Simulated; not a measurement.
The compound is CuS (F-43m).

Symmetry: F-43m, No. 216, cubic system. Conventional cell: a = 5.160 Å, b = 5.160 Å, c = 5.160 Å, α = 90.00°, β = 90.00°, γ = 90.00°. Nearest to Cu lie 4 S at 2.23 Å. Nearest to S lie 4 Cu at 2.23 Å. Farther neighbours and most contacts between anions are not listed.

```
Cu S
1.0
    -2.58003   -2.58003    0.00000
    -2.58003    0.00000   -2.58003
     0.00000   -2.58003   -2.58003
Cu S
1 1
Direct
  0.25000 0.25000 0.25000
  0.00000 0.00000 0.00000
```

The cell and positions are those that the Materials Project relaxed with its own functionals (PBE, PBE+U or r2SCAN), kept fixed. PAW set soft_2, made with PBE.

A constrained-RPA run (non-magnetic LDA; Cu d, bands v5 to v1, 6×6×6 mesh, medium accuracy) builds 5 functions on bands 4.2 eV wide, with 9.0 electrons in the window. The bare on-site interaction is 18.0 eV and the bare J 0.58 eV.

Q: Estimate U, U′ and J.

On the Cu d shell, U = 4.59 eV (26 % of the bare value), U′ = 3.66 eV, J = 0.45 eV.

The parent state is non-magnetic and the interaction static (zero frequency); U depends on the window and the orbitals, so it belongs to this model alone.

Measured cost: 2.9 min on 4 threads of Arm Neoverse V1, shared host (SCF and constrained RPA, LDA, CuS, 2 atoms, k-mesh 12×12×12, cutoff 420 eV, screening k-mesh 6×6×6).

[Paths, hosts, dates, memory and timing lines, banners, echoed tables and standing remarks are left out of the program output.]

[Logs are printed without paths, hosts, clocks, repeated set-up lines and the standing remarks that a program may print on its own settings, such as how far it seeks lower states.]

[Runs of the session that timed out or met a known fault of the program may be left out.]

[Hosts, paths, dates, database ids (printed as entryN), source tags and the programs' standing remarks are cut or masked in the printed files.]
